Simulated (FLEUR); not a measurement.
# TbCu: which magnetic order is lowest, part 2 of 3

Does TbCu prefer parallel or opposed moments?

FLEUR MaX-R8.1; PBE with U = 6 eV on Tb f; all-electron FLAPW, Dirac cores, scalar-relativistic bands.

So far, largest spin moment in the muffin-tin sphere (μB): step 2 (run 1 (ferro +)) 6.14.

## Step 3: Start 2: antiferro q=(0,1/2,1/2) +-

Reversing part of the moments tests the sign of the couplings between them.

This order needs a doubled cell of 4 atoms. The mesh is halved along the doubled vector, so that both cells sample the same points. The k list default-1 (kpts.xml, not shown) is a Γ-centred 8×4×8 mesh.

Contents of inp.xml:

```
<?xml version="1.0" encoding="UTF-8" standalone="no"?>
<fleurInput fleurInputVersion="0.39">
   <comment>
      TbCu
   </comment>
   <calculationSetup>
      <cutoffs Kmax="3.6" Gmax="10.8" GmaxXC="10.8" numbands="0"/>
      <scfLoop itmax="130" minDistance="0.0001" maxIterBroyd="15" imix="Anderson" alpha="0.05" precondParam="0.0" spinf="2.0" sdNocoIR="T"/>
      <coreElectrons ctail="T" frcor="F" kcrel="0" coretail_lmax="0"/>
      <xcFunctional name="pbe" relativisticCorrections="F"/>
      <magnetism jspins="2"/>
      <soc l_soc="F" theta="0.0" phi="0.0" spav="F"/>
      <expertModes spex="0" secvar="F"/>
      <geometryOptimization l_f="F" forcealpha="1.0" forcemix="BFGS" epsdisp="0.00001" epsforce="0.00001"/>
      <ldaU l_linMix="F" mixParam="0.05" spinf="1.0"/>
   </calculationSetup>
   <cell>
      <bzIntegration valenceElectrons="60.0" mode="hist" fermiSmearingEnergy="0.00293995">
         <kPointListSelection listName="default-1"/>
         <xi:include xmlns:xi="http://www.w3.org/2001/XInclude" href="kpts.xml"> </xi:include>
      </bzIntegration>
      <xi:include xmlns:xi="http://www.w3.org/2001/XInclude" href="sym.xml"> </xi:include>
      <bulkLattice scale="1.0">
         <bravaisMatrix>
            <row-1>    6.5299608500833255     0.0000000000000000     0.0000000000000000</row-1>
            <row-2>    0.0000000000000000    13.0599217001666510     0.0000000000000000</row-2>
            <row-3>    0.0000000000000000     6.5299608500833255     6.5299608500833255</row-3>
         </bravaisMatrix>
      </bulkLattice>
   </cell>
   <atomSpecies>
      <species name="Terbium (T6.001" element="Tb" atomicNumber="65">
         <mtSphere radius="2.76" gridPoints="913" logIncrement="0.015"/>
         <atomicCutoffs lmax="10" lnonsphr="8"/>
         <electronConfig flipSpins="F">
            <coreConfig>(1s1/2) (2s1/2) (2p1/2) (2p3/2) (3s1/2) (3p1/2) (3p3/2) (4s1/2) (3d3/2) (3d5/2) (4p1/2) (4p3/2) (4d3/2) (4d5/2)</coreConfig>
            <valenceConfig>(5s1/2) (5p1/2) (5p3/2) (6s1/2) (4f5/2) (4f7/2)</valenceConfig>
            <stateOccupation state="(4f5/2)" spinUp="3.0" spinDown="0.8571428571429"/>
            <stateOccupation state="(4f7/2)" spinUp="4.0" spinDown="1.1428571428571"/>
         </electronConfig>
         <energyParameters s="6" p="6" d="5" f="4"/>
         <ldaU l="3" U="6.0" J="0.0" l_amf="F"/>
         <lo type="SCLO" l="0" n="5" eDeriv="0"/>
         <lo type="SCLO" l="1" n="5" eDeriv="0"/>
      </species>
      <species name="Terbium (T-6.001" element="Tb" atomicNumber="65">
         <mtSphere radius="2.76" gridPoints="913" logIncrement="0.015"/>
         <atomicCutoffs lmax="10" lnonsphr="8"/>
         <electronConfig flipSpins="F">
            <coreConfig>(1s1/2) (2s1/2) (2p1/2) (2p3/2) (3s1/2) (3p1/2) (3p3/2) (4s1/2) (3d3/2) (3d5/2) (4p1/2) (4p3/2) (4d3/2) (4d5/2)</coreConfig>
            <valenceConfig>(5s1/2) (5p1/2) (5p3/2) (6s1/2) (4f5/2) (4f7/2)</valenceConfig>
            <stateOccupation state="(4f5/2)" spinUp="0.8571428571429" spinDown="3.0"/>
            <stateOccupation state="(4f7/2)" spinUp="1.1428571428571" spinDown="4.0"/>
         </electronConfig>
         <energyParameters s="6" p="6" d="5" f="4"/>
         <ldaU l="3" U="6.0" J="0.0" l_amf="F"/>
         <lo type="SCLO" l="0" n="5" eDeriv="0"/>
         <lo type="SCLO" l="1" n="5" eDeriv="0"/>
      </species>
      <species name="Copper (Cu)" element="Cu" atomicNumber="29">
         <mtSphere radius="2.76" gridPoints="913" logIncrement="0.014"/>
         <atomicCutoffs lmax="10" lnonsphr="8"/>
         <electronConfig flipSpins="F">
            <coreConfig>(1s1/2) (2s1/2) (2p1/2) (2p3/2) (3s1/2) (3p1/2) (3p3/2)</coreConfig>
            <valenceConfig>(4s1/2) (3d3/2) (3d5/2)</valenceConfig>
            <stateOccupation state="(4s1/2)" spinUp="0.500000" spinDown="0.500000"/>
         </electronConfig>
         <energyParameters s="4" p="4" d="3" f="4"/>
      </species>
   </atomSpecies>
   <atomGroups>
      <atomGroup species="Terbium (T6.001">
         <relPos label="                   1">1.000/2.000 .0000000000 1.000/2.000</relPos>
         <force calculate="T" relaxXYZ="TTT"/>
      </atomGroup>
      <atomGroup species="Terbium (T-6.001">
         <relPos label="                   2">1.000/2.000 1.000/2.000 1.000/2.000</relPos>
         <force calculate="T" relaxXYZ="TTT"/>
      </atomGroup>
      <atomGroup species="Copper (Cu)">
         <relPos label="                   3">.0000000000 .0000000000 .0000000000</relPos>
         <relPos label="                   4">.0000000000 1.000/2.000 .0000000000</relPos>
         <force calculate="T" relaxXYZ="TTT"/>
      </atomGroup>
   </atomGroups>
   <output dos="F" band="F" slice="F">
      <bandDOS minEnergy="-.5*Htr" maxEnergy="0.5*Htr" sigma="0.015" storeEVData="T"/>
      <plotting iplot="0" polar="F">
         <plot TwoD="T" vec1="  1.0  0.0  0.0" vec2="  0.0  1.0  0.0" vec3="  0.0  0.0  1.0" zero="  0.0  0.0  0.0" file="plot"/>
      </plotting>
      <moessbauerParams electricFieldGradient="F" isomerShift="F" coreHyperfine="F" valenceHyperfine="F"/>
   </output>
</fleurInput>
```

Contents of crystal.txt:

```
TbCu
&input film=F cartesian=F /
3.45550647000  0.00000000000  0.00000000000
0.00000000000  6.91101294000  0.00000000000
0.00000000000  3.45550647000  3.45550647000
1.8897261246
1.0 1.0 1.0

4
65 0.50000000000  0.00000000000  0.50000000000 : 6.001
65 0.50000000000  0.50000000000  0.50000000000 : -6.001
29 0.00000000000  0.00000000000  0.00000000000
29 0.00000000000  0.50000000000  0.00000000000

&kpt div1=8 div2=4 div3=8 gamma=T /
```

The run is started by

```
> OMP_NUM_THREADS=1 inpgen -f crystal.txt > inpgen.log  # inp.xml is then edited as shown
> OMP_NUM_THREADS=1 mpirun -n 4 fleur_MPI > fleur.log
```

Log:

```text
[banner, memory and clock lines left out]
Welcome to FLEUR        (www.flapw.de)
      MaX-Release 8.1          (www.max-centre.eu)

 ========== k-point set info ==========
 Selected k-point list: default-1
 k-point list type: mesh
 0 x 0 x 0
 Number of k points: 68

 ------------Calculation Setup---------------------------
 Number of PE/node        :            4
 Number of OMP-threads    :            1
 k-points in parallel     :            4
 pe's per k-point         :            1
 No of k-point loops      :           17
 Eigenvalue solver        :       lapack
 Number of basis functions:          480
 Approximate size of matrices (H+S) per k-point:         0.003 GB
 Iteration:     1   Distance:      48.34951396 me/bohr^3
 Iteration:     2   Distance:      36.41058391 me/bohr^3
 Iteration:     3   Distance:      35.48778692 me/bohr^3
 Iteration:     4   Distance:      31.87615182 me/bohr^3
 Iteration:     5   Distance:      24.65121504 me/bohr^3
 Iteration:     6   Distance:      17.86135512 me/bohr^3
 Iteration:     7   Distance:      16.59996996 me/bohr^3
 Iteration:     8   Distance:       3.55421297 me/bohr^3
 Iteration:     9   Distance:       2.87996566 me/bohr^3
 Iteration:    10   Distance:       1.30945959 me/bohr^3
 Iteration:    11   Distance:       1.07413581 me/bohr^3
 Iteration:    12   Distance:       0.65984788 me/bohr^3
 Iteration:    13   Distance:       0.48762556 me/bohr^3
 Iteration:    14   Distance:       0.17756092 me/bohr^3
 Iteration:    15   Distance:       0.21829347 me/bohr^3
 Iteration:    16   Distance:       0.18065612 me/bohr^3
 Iteration:    17   Distance:       0.17722367 me/bohr^3
 Iteration:    18   Distance:       0.12904827 me/bohr^3
 Iteration:    19   Distance:       0.02589214 me/bohr^3
 Iteration:    20   Distance:       0.02363826 me/bohr^3
 Iteration:    21   Distance:       0.00718448 me/bohr^3
 Iteration:    22   Distance:       0.01481952 me/bohr^3
 Iteration:    23   Distance:       0.01133046 me/bohr^3
 Iteration:    24   Distance:       0.00447271 me/bohr^3
 Iteration:    25   Distance:       0.00113716 me/bohr^3
 Iteration:    26   Distance:       0.00068963 me/bohr^3
 Iteration:    27   Distance:       0.00005464 me/bohr^3

 ********************************************************************
 Run finished successfully
 Stop message:
   all done
 ********************************************************************

--- out.xml (last complete iteration) ---
<iteration numberForCurrentRun="   27" overallNumber="   27">
         [... left out ...]
         <bandgap value="0.0000005924" units="eV"/>
         <sumValenceSingleParticleEnergies value="-4.9497307251" units="Htr"/>
         <FermiEnergy value="0.3206470343" units="Htr"/>
         <valenceDensity>
            <mtCharges spin="1">
               <mtCharge atomType="1" total="11.6025263" s="1.1207139" p="2.9946266" d="0.5111788" f="6.9733611"/>
               <mtCharge atomType="2" total="5.4269756" s="1.1047291" p="2.9644447" d="0.3380772" f="1.0170735"/>
               <mtCharge atomType="3" total="5.4897500" s="0.4396484" p="0.3036590" d="4.7360209" f="0.0069562"/>
            </mtCharges>
            <mtCharges spin="2">
               <mtCharge atomType="1" total="5.4269749" s="1.1047287" p="2.9644450" d="0.3380766" f="1.0170736"/>
               <mtCharge atomType="2" total="11.6025282" s="1.1207143" p="2.9946265" d="0.5111805" f="6.9733610"/>
               <mtCharge atomType="3" total="5.4897502" s="0.4396484" p="0.3036591" d="4.7360210" f="0.0069562"/>
            </mtCharges>
            <spinDependentCharge spin="1" total="29.9999987" interstitial="1.9909967" mtSpheres="28.0090019"/>
            <spinDependentCharge spin="2" total="30.0000013" interstitial="1.9909978" mtSpheres="28.0090035"/>
            <totalCharge value="60.0000000000"/>
         </valenceDensity>
         [... left out ...]
         <magneticMomentsInMTSpheres units="muBohr">
            <globalMagMoment atomType="1" vec="0.00000   0.00000   6.17555"/>
            <localMagMoment atomType="1" vec="0.00000   0.00000   6.17555"/>
            <globalMagMoment atomType="2" vec="0.00000   0.00000  -6.17555"/>
            <localMagMoment atomType="2" vec="0.00000   0.00000  -6.17555"/>
            <globalMagMoment atomType="3" vec="0.00000   0.00000   0.00000"/>
            <localMagMoment atomType="3" vec="0.00000   0.00000   0.00000"/>
         </magneticMomentsInMTSpheres>
         [... left out ...]
         <totalEnergy value="   -26748.3007633133" units="Htr">
            <sumOfEigenvalues value="   -16309.0196866166">
               <coreElectrons value="-16304.0699558915"/>
               <valenceElectrons value="-4.9497307251"/>
            </sumOfEigenvalues>
            <densityCoulombPotentialIntegral value="-44462.3755976574"/>
            <densityEffectivePotentialIntegral value="-45311.1582779023"/>
            <chargeDenXCDenIntegral value="-650.0924581157"/>
            <FockExchangeEnergyValence value="0.0000000000"/>
            <FockExchangeEnergyCore value="0.0000000000"/>
         [... left out ...]
            <dftUCorrection value="-1.7478838287"/>
            <tkbTimesEntropy value="0.0019036619"/>
            <freeEnergy value="-26748.3026669752"/>
            <extrapolationTo0K value="-26748.3017151443"/>
         </totalEnergy>
         [... left out ...]
         <ldaUDensityMatrixConvergence>
            <distance spin="1" distance="0.000000"/>
            <distance spin="2" distance="0.000000"/>
         </ldaUDensityMatrixConvergence>
         <densityConvergence units="me/bohr^3">
            <chargeDensity spin="1" distance="0.0000285211"/>
            <chargeDensity spin="2" distance="0.0000288263"/>
            <overallChargeDensity distance="0.0000546363"/>
            <spinDensity distance="0.0000174268"/>
         </densityConvergence>
      </iteration>
```

Run time: 2.4 min. Hardware: 4 MPI ranks of Arm Neoverse V1, shared host; peak memory 0.4 GiB; 9.7 min of CPU time.

Spin moment in the muffin-tin sphere by atom:

| atom | spin moment in the muffin-tin sphere (μB) |
| --- | --- |
| Tb1 | 6.18 |
| Tb2 | -6.18 |
| Cu3 | 0.00 |
| Cu4 | 0.00 |

Numbers from this step:

```yaml
free_energy: -727858.3953 eV
program_s_band_gap_on_this_mesh_in_a_metal_only_a_level_spacing: 5.92e-7 eV
magnetization: 0 μB
final_state: antiferromagnetic
```

It lies 5.46 meV a seeded atom under the first start, and its largest moment is 6.18 μB against 6.14 μB.

## Step 4: Order 3, typed as antiferro q=(0,0,1/2) +-

Reversing part of the moments tests the sign of the couplings between them.

This order needs a doubled cell of 4 atoms. The mesh is halved along the doubled vector, so that both cells sample the same points. The k list default-1 (kpts.xml, not shown) is a Γ-centred 8×8×4 mesh.

Edit inp.xml of step 3 so:

```diff
@@ -25,4 +25,4 @@
             <row-1>    6.5299608500833255     0.0000000000000000     0.0000000000000000</row-1>
-            <row-2>    0.0000000000000000    13.0599217001666510     0.0000000000000000</row-2>
-            <row-3>    0.0000000000000000     6.5299608500833255     6.5299608500833255</row-3>
+            <row-2>    0.0000000000000000     6.5299608500833255     0.0000000000000000</row-2>
+            <row-3>    0.0000000000000000     0.0000000000000000    13.0599217001666510</row-3>
          </bravaisMatrix>
@@ -72,3 +72,3 @@
       <atomGroup species="Terbium (T6.001">
-         <relPos label="                   1">1.000/2.000 .0000000000 1.000/2.000</relPos>
+         <relPos label="                   1">1.000/2.000 1.000/2.000 .0000000000</relPos>
          <force calculate="T" relaxXYZ="TTT"/>
@@ -80,4 +80,4 @@
       <atomGroup species="Copper (Cu)">
-         <relPos label="                   3">.0000000000 .0000000000 .0000000000</relPos>
-         <relPos label="                   4">.0000000000 1.000/2.000 .0000000000</relPos>
+         <relPos label="                   3">.0000000000 .0000000000 -1.000/4.000</relPos>
+         <relPos label="                   4">.0000000000 .0000000000 1.000/4.000</relPos>
          <force calculate="T" relaxXYZ="TTT"/>
```

Contents of crystal.txt:

```
TbCu
&input film=F cartesian=F /
3.45550647000  0.00000000000  0.00000000000
0.00000000000  3.45550647000  0.00000000000
0.00000000000  0.00000000000  6.91101294000
1.8897261246
1.0 1.0 1.0

4
65 0.50000000000  0.50000000000  0.25000000000 : 6.001
65 0.50000000000  0.50000000000  0.75000000000 : -6.001
29 0.00000000000  0.00000000000  0.00000000000
29 0.00000000000  0.00000000000  0.50000000000

&kpt div1=8 div2=8 div3=4 gamma=T /
```

Log:

```text
[banner, memory and clock lines left out]
Welcome to FLEUR        (www.flapw.de)
      MaX-Release 8.1          (www.max-centre.eu)

 ========== k-point set info ==========
 Selected k-point list: default-1
 k-point list type: mesh
 0 x 0 x 0
 Number of k points: 48

 [... set-up left out ...]
 Iteration:     1   Distance:      48.51183778 me/bohr^3
 Iteration:     2   Distance:      36.40913923 me/bohr^3
 Iteration:     3   Distance:      35.49304537 me/bohr^3
 Iteration:     4   Distance:      31.88344352 me/bohr^3
 Iteration:     5   Distance:      24.70017366 me/bohr^3
[...]
[... left out ...]
            <freeEnergy value="-26748.3022921127"/>
            <extrapolationTo0K value="-26748.3012397796"/>
         </totalEnergy>
         [... left out ...]
         <ldaUDensityMatrixConvergence>
            <distance spin="1" distance="0.000000"/>
            <distance spin="2" distance="0.000000"/>
         </ldaUDensityMatrixConvergence>
         <densityConvergence units="me/bohr^3">
            <chargeDensity spin="1" distance="0.0000248559"/>
            <chargeDensity spin="2" distance="0.0000242513"/>
            <overallChargeDensity distance="0.0000451450"/>
            <spinDensity distance="0.0000193343"/>
         </densityConvergence>
      </iteration>
```

Elapsed: 91 s, on 4 MPI ranks; peak memory 0.36 GiB; 6.1 min of CPU time.

Spin moment in the muffin-tin sphere by atom:

| atom | spin moment in the muffin-tin sphere (μB) |
| --- | --- |
| Tb1 | 6.16 |
| Tb2 | -6.16 |
| Cu3 | 0.00 |
| Cu4 | 0.00 |

Read from the output:

* free energy: -727858.3851 eV
* program's band gap on this mesh (in a metal only a level spacing): 0.02430 eV
* magnetization: 0 μB
* final state: antiferromagnetic

It lies 0.361 meV a seeded atom under the first start, and its largest moment is 6.16 μB against 6.14 μB.

## Step 5: Energies of the orders

Free energies are divided by the number of seeded atoms, so that cells of unlike size compare. Wavevectors q in the names are fractions of the primitive cell's reciprocal vectors.

Orders:

| start | final state | typed order kept | energy over the lowest (meV a seeded atom) | largest sphere moment (μB) | net moment (μB a primitive cell) | mesh matched | CPU time (s) |
| --- | --- | --- | --- | --- | --- | --- | --- |
| ferro + | ferromagnetic | yes | 5.461 | 6.14 | 6.237 | yes | 89.28 |
| antiferro q=(0,1/2,1/2) +- | antiferromagnetic | yes | 0 | 6.176 | 0 | yes | 579.3 |
| antiferro q=(0,0,1/2) +- | antiferromagnetic | yes | 5.1 | 6.157 | 0 | yes | 365 |

(Part 2 of 3 ends here.)

[Logs and program files are shortened in this print: banners, set-up blocks, solver, clock and traceback lines can be left out without a mark of their own.]

[Logs are printed without paths, hosts, clocks, repeated set-up lines and the standing remarks that a program may print on its own settings, such as how far it seeks lower states.]

[Hosts, paths, dates, database ids (printed as entryN), source tags and the programs' standing remarks are cut or masked in the printed files.]

[Where a cell is said to come from a database of computed structures, the database is the Materials Project.]
